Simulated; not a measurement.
# ScF3: band edges against volume, part 2 of 3

Wanted: the band edges of ScF3 over a range of volumes. The cell was relaxed beforehand at this level; its volume lies 2.9 % under that of the starting entry.

DFT LDA, scalar-relativistic, plane waves, PAW.

So far, gap on the ground-state mesh (eV): step 2 (tight relaxation) 6.36; step 3 (another volume, V/V0 1.06) 6.07; step 5 (effective masses, V/V0 1.06) 6.07.

## 6. Another volume, V/V0 1.03

The next volume of the series.

The cell differs from the one that the last finished run ended in (a 4.051 → 4.012 Å, b 4.051 → 4.012 Å, c 4.051 → 4.012 Å).

input.yaml reads:

```yaml
crystal:
  lattice:
    - [4.0122318608, 0.0, 0.0]
    - [0.0, 4.0122318608, 0.0]
    - [0.0, 0.0, 4.0122318608]
  atoms:
    - { symbol: Sc, position: [0.0, 0.0, 0.0] }
    - { symbol: F, position: [0.5, 0.0, 0.0] }
    - { symbol: F, position: [0.0, 0.5, 0.0] }
    - { symbol: F, position: [0.0, 0.0, 0.5] }
kpoints:
  mp_grid: { grid: [6, 6, 6] }
hamiltonian:
  xc: lda
scf:
  occupations: { method: gaussian, width: 0.02 }
output:
  forces: true
  stress: true
  eigenvalues: true
```

Run with:

```
$ dft run input.yaml --threads 4 --pin off --max-ram 8192MiB --backend cpu --events-out ev --progress --plain --runs-dir out
```

Numbers of over 12 decimals in the logs are rounded to 6 here.

What it wrote:

```text
[...]
Crystal: 4 atoms, lattice volume = 64.589 Å³
Basis set: ecut = 420 eV, 1237 PW (Γ)
Bands: 20, of which v1, the nominal top of the filled ones, is band 16 counted from 1 (15 counted from 0)
Symmetry: 48 space group operations
[...]
k-points: 20 of 216
[...]
--- Band table (eV; the first three rows and the last of 20) ---
  k-point 0: bands = [... 12 lower, -1.1976, -1.1487, -1.1487, -1.1487, 5.6037, 5.6037, 5.6037, 7.0300]
  k-point 1: bands = [... 12 lower, -1.3177, -1.2302, -1.1629, -1.1629, 5.6140, 5.8341, 5.8341, 7.3668]
  k-point 2: bands = [... 12 lower, -1.6021, -1.2918, -1.1600, -1.1600, 5.6345, 6.2919, 6.2919, 7.3933]
  k-point 19: bands = [... 12 lower, -2.9096, -0.6111, -0.6111, -0.6111, 7.2516, 7.2516, 7.2516, 10.1856]
[key lines of the parts left out:]
SCF converged after 7 iterations
Free energy (F): -4477.785951 eV
Fermi energy:    2.496312 eV
P = ⅓ Tr σ = -2.9565 GPa (-29.565 kbar)
```

Elapsed: 0.5 s, on 4 threads of Arm Neoverse V2, shared host; peak memory 0.31 GiB.

The run ends at a pressure of -2.96 GPa.

## 7. Band mesh and path, band mesh 10×10×10, V/V0 1.03

input.yaml, the sections that differ from step 6:

```yaml
kpoints:
  mp_grid: { grid: [6, 6, 6] }
  band_path:
    path:
      - [[0.0, 0.0, 0.0], [0.0, 0.5, 0.0], [0.5, 0.5, 0.0], [0.0, 0.0, 0.0], [0.5, 0.5, 0.5], [0.0, 0.5, 0.0]]
      - [[0.5, 0.5, 0.5], [0.5, 0.5, 0.0]]
    npoints: 8
scf:
  occupations: { method: gaussian, width: 0.01 }
  n_extra_bands: 10
output:
  eigenvalues: true
  boltztrap: { nscf_kmesh: [10, 10, 10] }
checkpoint:
  read: start.run
  write: ck
  compress: false
  write_wavefunctions: false
  write_every: 100000
# crystal, hamiltonian: as in step 6
```

What it wrote:

```text
[...]
Crystal: 4 atoms, lattice volume = 64.589 Å³
Basis set: ecut = 420 eV, 1237 PW (Γ)
Bands: 26, of which v1, the nominal top of the filled ones, is band 16 counted from 1 (15 counted from 0)
Symmetry: 48 space group operations
[...]
k-points: 20 of 216
[...]
--- Band table (eV; the first three rows and the last of 20) ---
  k-point 0: bands = [... 12 lower, -1.1977, -1.1487, -1.1487, -1.1487, 5.6037, 5.6037, 5.6037, 7.0299, ... 6 higher]
  k-point 1: bands = [... 12 lower, -1.3177, -1.2302, -1.1629, -1.1629, 5.6139, 5.8341, 5.8341, 7.3667, ... 6 higher]
  k-point 2: bands = [... 12 lower, -1.6021, -1.2918, -1.1600, -1.1600, 5.6345, 6.2919, 6.2919, 7.3933, ... 6 higher]
  k-point 19: bands = [... 12 lower, -2.9096, -0.6112, -0.6112, -0.6112, 7.2515, 7.2515, 7.2515, 10.1856, ... 6 higher]
[key lines of the parts left out:]
SCF converged after 2 iterations
Free energy (F): -4477.785951 eV
Fermi energy:    2.496289 eV
```

Wall time 1.4 s (4 threads); peak memory 0.31 GiB; 4.7 s of CPU time.

## 8. Curvature at the band edges, V/V0 1.03

input.yaml, the sections that differ from step 7:

```yaml
kpoints:
  mp_grid: { grid: [6, 6, 6] }
output:
  eigenvalues: true
  eigenstates:
    kpoints:
      - [0.0, 0.0, 0.0]
      - [0.005108532, 0.0, 0.0]
      - [0.0, 0.005108532, 0.0]
      - [0.0, 0.0, 0.005108532]
      - [0.003612278, 0.003612278, 0.0]
      - [0.003612278, -0.003612278, 0.0]
      - [0.003612278, 0.0, 0.003612278]
      - [0.003612278, 0.0, -0.003612278]
      [... 98 more points cut here ...]
# crystal, hamiltonian, scf, checkpoint: as in step 7
```

What it wrote:

```text
[...]
Crystal: 4 atoms, lattice volume = 64.589 Å³
Basis set: ecut = 420 eV, 1237 PW (Γ)
Bands: 26, of which v1, the nominal top of the filled ones, is band 16 counted from 1 (15 counted from 0)
Symmetry: 48 space group operations
[...]
k-points: 20 of 216
[...]
--- Band table (eV; the first three rows and the last of 20) ---
  k-point 0: bands = [... 12 lower, -1.1977, -1.1487, -1.1487, -1.1487, 5.6037, 5.6037, 5.6037, 7.0299, ... 6 higher]
  k-point 1: bands = [... 12 lower, -1.3177, -1.2302, -1.1629, -1.1629, 5.6139, 5.8341, 5.8341, 7.3667, ... 6 higher]
  k-point 2: bands = [... 12 lower, -1.6021, -1.2918, -1.1600, -1.1600, 5.6345, 6.2919, 6.2919, 7.3933, ... 6 higher]
  k-point 19: bands = [... 12 lower, -2.9096, -0.6112, -0.6112, -0.6112, 7.2515, 7.2515, 7.2515, 10.1856, ... 6 higher]
[key lines of the parts left out:]
SCF converged after 2 iterations
Free energy (F): -4477.785951 eV
Fermi energy:    2.496289 eV
```

Elapsed: 1.5 s, on 4 threads; peak memory 0.34 GiB.

Principal masses from central differences at 0.008 and 0.03 1/Å; none where several bands meet, where no mass tensor could be fitted or where the gap at the point is too small for a parabola; none for the valence maximum, since another band lies close below it and the curvature changes within a few kT or between the two step lengths. Band extrema:

```csv
band,point,k1,k2,k3,valleys in the zone,degeneracy,E - E_VBM (eV),direct gap there (eV),m1 (m_e),m2 (m_e),m3 (m_e),DOS mass of one valley (m_e),conductivity mass (m_e),non-parabolicity (1/eV)
conduction,Γ,0,0,0,1,3,6.215,6.753,-,-,-,-,-,-
valence,"(0.42,-0.5,-0.5)",0.4239,-0.5,-0.5,6,1,0,7.821,-,-,-,-,-,-
```

At V/V0 = 1.03 the gap is 6.21 eV, from k = (0.42, -0.5, -0.5) to Γ, against 6.07 eV (R to Γ) at 1.06.

## 9. Another volume, V/V0 0.97

The next volume of the series.

The cell differs from the one that the last finished run ended in (a 4.012 → 3.933 Å, b 4.012 → 3.933 Å, c 4.012 → 3.933 Å).

input.yaml reads:

```yaml
crystal:
  lattice:
    - [3.9327607376, 0.0, 0.0]
    - [0.0, 3.9327607376, 0.0]
    - [0.0, 0.0, 3.9327607376]
  atoms:
    - { symbol: Sc, position: [0.0, 0.0, 0.0] }
    - { symbol: F, position: [0.5, 0.0, 0.0] }
    - { symbol: F, position: [0.0, 0.5, 0.0] }
    - { symbol: F, position: [0.0, 0.0, 0.5] }
kpoints:
  mp_grid: { grid: [6, 6, 6] }
hamiltonian:
  xc: lda
scf:
  occupations: { method: gaussian, width: 0.02 }
output:
  forces: true
  stress: true
  eigenvalues: true
```

What it wrote:

```text
[...]
Crystal: 4 atoms, lattice volume = 60.826 Å³
Basis set: ecut = 420 eV, 1213 PW (Γ)
Bands: 20, of which v1, the nominal top of the filled ones, is band 16 counted from 1 (15 counted from 0)
Symmetry: 48 space group operations
[...]
k-points: 20 of 216
[...]
--- Band table (eV; the first three rows and the last of 20) ---
  k-point 0: bands = [... 12 lower, -0.7776, -0.6716, -0.6716, -0.6716, 6.3840, 6.3840, 6.3840, 7.6498]
  k-point 1: bands = [... 12 lower, -0.8967, -0.8137, -0.6963, -0.6963, 6.3961, 6.6435, 6.6435, 8.0239]
  k-point 2: bands = [... 12 lower, -1.2009, -0.8847, -0.7007, -0.7007, 6.4203, 7.1598, 7.1598, 8.4458]
  k-point 19: bands = [... 12 lower, -2.6499, -0.1310, -0.1310, -0.1310, 8.2404, 8.2404, 8.2404, 11.4478]
[key lines of the parts left out:]
SCF converged after 7 iterations
Free energy (F): -4477.784146 eV
Fermi energy:    3.126503 eV
P = ⅓ Tr σ = 3.4722 GPa (34.722 kbar)
```

Run time: 0.49 s. Hardware: 4 threads; peak memory 0.31 GiB.

The run ends at a pressure of 3.47 GPa.

## 10. Bands over the whole zone, band mesh 10×10×10, V/V0 0.97

input.yaml, the sections that differ from step 9:

```yaml
kpoints:
  mp_grid: { grid: [6, 6, 6] }
  band_path:
    path:
      - [[0.0, 0.0, 0.0], [0.0, 0.5, 0.0], [0.5, 0.5, 0.0], [0.0, 0.0, 0.0], [0.5, 0.5, 0.5], [0.0, 0.5, 0.0]]
      - [[0.5, 0.5, 0.5], [0.5, 0.5, 0.0]]
    npoints: 8
scf:
  occupations: { method: gaussian, width: 0.01 }
  n_extra_bands: 10
output:
  eigenvalues: true
  boltztrap: { nscf_kmesh: [10, 10, 10] }
checkpoint:
  read: start.run
  write: ck
  compress: false
  write_wavefunctions: false
  write_every: 100000
# crystal, hamiltonian: as in step 9
```

What it wrote:

```text
[...]
Crystal: 4 atoms, lattice volume = 60.826 Å³
Basis set: ecut = 420 eV, 1213 PW (Γ)
Bands: 26, of which v1, the nominal top of the filled ones, is band 16 counted from 1 (15 counted from 0)
Symmetry: 48 space group operations
[...]
k-points: 20 of 216
[...]
--- Band table (eV; the first three rows and the last of 20) ---
  k-point 0: bands = [... 12 lower, -0.7776, -0.6716, -0.6716, -0.6716, 6.3840, 6.3840, 6.3840, 7.6497, ... 6 higher]
  k-point 1: bands = [... 12 lower, -0.8968, -0.8137, -0.6963, -0.6963, 6.3960, 6.6435, 6.6435, 8.0239, ... 6 higher]
  k-point 2: bands = [... 12 lower, -1.2009, -0.8847, -0.7007, -0.7007, 6.4203, 7.1597, 7.1597, 8.4457, ... 6 higher]
  k-point 19: bands = [... 12 lower, -2.6499, -0.1311, -0.1311, -0.1311, 8.2404, 8.2404, 8.2404, 11.4478, ... 6 higher]
[key lines of the parts left out:]
SCF converged after 2 iterations
Free energy (F): -4477.784146 eV
Fermi energy:    3.126480 eV
```

The job ended after 1.3 s (4 threads; peak memory 0.31 GiB; 4.6 s of CPU time).

## 11. Curvature at the band edges, V/V0 0.97

input.yaml, the sections that differ from step 10:

```yaml
kpoints:
  mp_grid: { grid: [6, 6, 6] }
output:
  eigenvalues: true
  eigenstates:
    kpoints:
      - [0.0, 0.0, 0.0]
      - [0.005007346, 0.0, 0.0]
      - [0.0, 0.005007346, 0.0]
      - [0.0, 0.0, 0.005007346]
      - [0.003540729, 0.003540729, 0.0]
      - [0.003540729, -0.003540729, 0.0]
      - [0.003540729, 0.0, 0.003540729]
      - [0.003540729, 0.0, -0.003540729]
      [... 151 more points cut here ...]
# crystal, hamiltonian, scf, checkpoint: as in step 10
```

What it wrote:

```text
[...]
Crystal: 4 atoms, lattice volume = 60.826 Å³
Basis set: ecut = 420 eV, 1213 PW (Γ)
Bands: 26, of which v1, the nominal top of the filled ones, is band 16 counted from 1 (15 counted from 0)
Symmetry: 48 space group operations
[...]
k-points: 20 of 216
[...]
--- Band table (eV; the first three rows and the last of 20) ---
  k-point 0: bands = [... 12 lower, -0.7776, -0.6716, -0.6716, -0.6716, 6.3840, 6.3840, 6.3840, 7.6497, ... 6 higher]
  k-point 1: bands = [... 12 lower, -0.8968, -0.8137, -0.6963, -0.6963, 6.3960, 6.6435, 6.6435, 8.0239, ... 6 higher]
  k-point 2: bands = [... 12 lower, -1.2009, -0.8847, -0.7007, -0.7007, 6.4203, 7.1597, 7.1597, 8.4457, ... 6 higher]
  k-point 19: bands = [... 12 lower, -2.6499, -0.1311, -0.1311, -0.1311, 8.2404, 8.2404, 8.2404, 11.4478, ... 6 higher]
[key lines of the parts left out:]
SCF converged after 2 iterations
Free energy (F): -4477.784146 eV
Fermi energy:    3.126480 eV
```

The job ended after 1.9 s (4 threads; peak memory 0.36 GiB).

Principal masses from central differences at 0.008 and 0.03 1/Å; none where several bands meet, where no mass tensor could be fitted or where the gap at the point is too small for a parabola. Band extrema:

```csv
band,point,k1,k2,k3,valleys in the zone,degeneracy,E - E_VBM (eV),direct gap there (eV),m1 (m_e),m2 (m_e),m3 (m_e),DOS mass of one valley (m_e),conductivity mass (m_e),non-parabolicity (1/eV)
conduction,Γ,0,0,0,1,3,6.515,7.056,-,-,-,-,-,-
valence,"(0.42,-0.5,-0.5)",0.4151,-0.5,-0.5,6,1,0,8.313,-,-,-,-,-,-
valence,Γ,0,0,0,1,3,-0.5405,7.056,-,-,-,-,-,-
```

At V/V0 = 0.97 the gap is 6.52 eV, from k = (0.42, -0.5, -0.5) to Γ, against 6.21 eV (k = (0.42, -0.5, -0.5) to Γ) at 1.03.

## 12. Another volume, V/V0 0.94

The next volume of the series.

The cell differs from the one that the last finished run ended in (a 3.933 → 3.892 Å, b 3.933 → 3.892 Å, c 3.933 → 3.892 Å).

input.yaml reads:

```yaml
crystal:
  lattice:
    - [3.8917915005, 0.0, 0.0]
    - [0.0, 3.8917915005, 0.0]
    - [0.0, 0.0, 3.8917915005]
  atoms:
    - { symbol: Sc, position: [0.0, 0.0, 0.0] }
    - { symbol: F, position: [0.5, 0.0, 0.0] }
    - { symbol: F, position: [0.0, 0.5, 0.0] }
    - { symbol: F, position: [0.0, 0.0, 0.5] }
kpoints:
  mp_grid: { grid: [6, 6, 6] }
hamiltonian:
  xc: lda
scf:
  occupations: { method: gaussian, width: 0.02 }
output:
  forces: true
  stress: true
  eigenvalues: true
```

What it wrote:

```text
[...]
Crystal: 4 atoms, lattice volume = 58.945 Å³
Basis set: ecut = 420 eV, 1189 PW (Γ)
Bands: 20, of which v1, the nominal top of the filled ones, is band 16 counted from 1 (15 counted from 0)
Symmetry: 48 space group operations
[...]
k-points: 20 of 216
[...]
--- Band table (eV; the first three rows and the last of 20) ---
  k-point 0: bands = [... 12 lower, -0.5454, -0.4006, -0.4006, -0.4006, 6.8030, 6.8030, 6.8030, 7.9840]
  k-point 1: bands = [... 12 lower, -0.6646, -0.5830, -0.4311, -0.4311, 6.8160, 7.0790, 7.0790, 8.3715]
  k-point 2: bands = [... 12 lower, -0.9740, -0.6600, -0.4396, -0.4396, 6.8424, 7.6285, 7.6285, 9.0193]
  k-point 19: bands = [... 12 lower, -2.5066, 0.1353, 0.1353, 0.1353, 8.7780, 8.7780, 8.7780, 11.7933]
[key lines of the parts left out:]
SCF converged after 6 iterations
Free energy (F): -4477.719660 eV
Fermi energy:    3.469143 eV
P = ⅓ Tr σ = 7.5585 GPa (75.585 kbar)
```

Elapsed: 0.42 s, on 4 threads; peak memory 0.31 GiB; 1.2 s of CPU time.

The run ends at a pressure of 7.56 GPa.

## 13. Bands over the whole zone, band mesh 12×12×12, V/V0 0.94

input.yaml, the sections that differ from step 12:

```yaml
kpoints:
  mp_grid: { grid: [6, 6, 6] }
  band_path:
    path:
      - [[0.0, 0.0, 0.0], [0.0, 0.5, 0.0], [0.5, 0.5, 0.0], [0.0, 0.0, 0.0], [0.5, 0.5, 0.5], [0.0, 0.5, 0.0]]
      - [[0.5, 0.5, 0.5], [0.5, 0.5, 0.0]]
    npoints: 8
scf:
  occupations: { method: gaussian, width: 0.01 }
  n_extra_bands: 10
output:
  eigenvalues: true
  boltztrap: { nscf_kmesh: [12, 12, 12] }
checkpoint:
  read: start.run
  write: ck
  compress: false
  write_wavefunctions: false
  write_every: 100000
# crystal, hamiltonian: as in step 12
```

What it wrote:

```text
[...]
Crystal: 4 atoms, lattice volume = 58.945 Å³
Basis set: ecut = 420 eV, 1189 PW (Γ)
Bands: 26, of which v1, the nominal top of the filled ones, is band 16 counted from 1 (15 counted from 0)
Symmetry: 48 space group operations
[...]
k-points: 20 of 216
[...]
--- Band table (eV; the first three rows and the last of 20) ---
  k-point 0: bands = [... 12 lower, -0.5456, -0.4008, -0.4008, -0.4008, 6.8031, 6.8031, 6.8031, 7.9838, ... 6 higher]
  k-point 1: bands = [... 12 lower, -0.6647, -0.5831, -0.4313, -0.4313, 6.8161, 7.0791, 7.0791, 8.3714, ... 6 higher]
  k-point 2: bands = [... 12 lower, -0.9741, -0.6602, -0.4397, -0.4397, 6.8425, 7.6286, 7.6286, 9.0194, ... 6 higher]
  k-point 19: bands = [... 12 lower, -2.5068, 0.1352, 0.1352, 0.1352, 8.7781, 8.7781, 8.7781, 11.7930, ... 6 higher]
[key lines of the parts left out:]
SCF converged after 2 iterations
Free energy (F): -4477.719660 eV
Fermi energy:    3.469115 eV
```

Wall time 1.5 s (4 threads); peak memory 0.32 GiB.

## 14. Effective masses, V/V0 0.94

input.yaml, the sections that differ from step 13:

```yaml
kpoints:
  mp_grid: { grid: [6, 6, 6] }
output:
  eigenvalues: true
  eigenstates:
    kpoints:
      - [0.0, 0.0, 0.0]
      - [0.004955183, 0.0, 0.0]
      - [0.0, 0.004955183, 0.0]
      - [0.0, 0.0, 0.004955183]
      - [0.003503843, 0.003503843, 0.0]
      - [0.003503843, -0.003503843, 0.0]
      - [0.003503843, 0.0, 0.003503843]
      - [0.003503843, 0.0, -0.003503843]
      [... 151 more points cut here ...]
# crystal, hamiltonian, scf, checkpoint: as in step 13
```

What it wrote:

```text
[...]
Crystal: 4 atoms, lattice volume = 58.945 Å³
Basis set: ecut = 420 eV, 1189 PW (Γ)
Bands: 26, of which v1, the nominal top of the filled ones, is band 16 counted from 1 (15 counted from 0)
Symmetry: 48 space group operations
[...]
k-points: 20 of 216
[...]
--- Band table (eV; the first three rows and the last of 20) ---
  k-point 0: bands = [... 12 lower, -0.5456, -0.4008, -0.4008, -0.4008, 6.8031, 6.8031, 6.8031, 7.9838, ... 6 higher]
  k-point 1: bands = [... 12 lower, -0.6647, -0.5831, -0.4313, -0.4313, 6.8161, 7.0791, 7.0791, 8.3714, ... 6 higher]
  k-point 2: bands = [... 12 lower, -0.9741, -0.6602, -0.4397, -0.4397, 6.8425, 7.6286, 7.6286, 9.0194, ... 6 higher]
  k-point 19: bands = [... 12 lower, -2.5068, 0.1352, 0.1352, 0.1352, 8.7781, 8.7781, 8.7781, 11.7930, ... 6 higher]
[key lines of the parts left out:]
SCF converged after 2 iterations
Free energy (F): -4477.719660 eV
Fermi energy:    3.469115 eV
```

The job ended after 1.8 s (4 threads; peak memory 0.36 GiB).

At V/V0 = 0.94 the gap is 6.67 eV, from R to Γ, against 6.52 eV (k = (0.42, -0.5, -0.5) to Γ) at 0.97.

## 15. Another volume, V/V0 0.9

The next volume of the series.

The cell differs from the one that the last finished run ended in (a 3.892 → 3.836 Å, b 3.892 → 3.836 Å, c 3.892 → 3.836 Å).

input.yaml reads:

```yaml
crystal:
  lattice:
    - [3.8357867138, 0.0, 0.0]
    - [0.0, 3.8357867138, 0.0]
    - [0.0, 0.0, 3.8357867138]
  atoms:
    - { symbol: Sc, position: [0.0, 0.0, 0.0] }
    - { symbol: F, position: [0.5, 0.0, 0.0] }
    - { symbol: F, position: [0.0, 0.5, 0.0] }
    - { symbol: F, position: [0.0, 0.0, 0.5] }
kpoints:
  mp_grid: { grid: [6, 6, 6] }
hamiltonian:
  xc: lda
scf:
  occupations: { method: gaussian, width: 0.02 }
output:
  forces: true
  stress: true
  eigenvalues: true
  write_density: true
  write_potential: true
  elf: true
  volumetric_format: npy
```

What it wrote:

```text
[...]
Crystal: 4 atoms, lattice volume = 56.437 Å³
Basis set: ecut = 420 eV, 1141 PW (Γ)
Bands: 20, of which v1, the nominal top of the filled ones, is band 16 counted from 1 (15 counted from 0)
Symmetry: 48 space group operations
[...]
k-points: 20 of 216
[...]
--- Band table (eV; the first three rows and the last of 20) ---
  k-point 0: bands = [... 12 lower, -0.2095, 0.0002, 0.0002, 0.0002, 7.3951, 7.3951, 7.3951, 8.4577]
  k-point 1: bands = [... 12 lower, -0.3297, -0.2519, -0.0348, -0.0348, 7.4098, 7.6956, 7.6956, 8.8618]
  k-point 2: bands = [... 12 lower, -0.6391, -0.3350, -0.0508, -0.0508, 7.4393, 8.2944, 8.2944, 9.8399]
  k-point 19: bands = [... 12 lower, -2.3031, 0.5176, 0.5176, 0.5176, 9.5442, 9.5442, 9.5442, 12.1823]
[key lines of the parts left out:]
SCF converged after 6 iterations
Free energy (F): -4477.551716 eV
Fermi energy:    3.956377 eV
P = ⅓ Tr σ = 14.1643 GPa (141.643 kbar)
```

The job ended after 0.52 s (4 threads; peak memory 0.31 GiB; 1.6 s of CPU time).

The run ends at a pressure of 14.16 GPa.

(Continued in part 3 of 3.)

[Launcher and loader lines and one remark on files are left out of these logs.]

[Logs are printed without paths, hosts, clocks, repeated set-up lines and the standing remarks that a program may print on its own settings, such as how far it seeks lower states.]

[Hosts, paths, dates, database ids (printed as entryN), source tags and the programs' standing remarks are cut or masked in the printed files.]
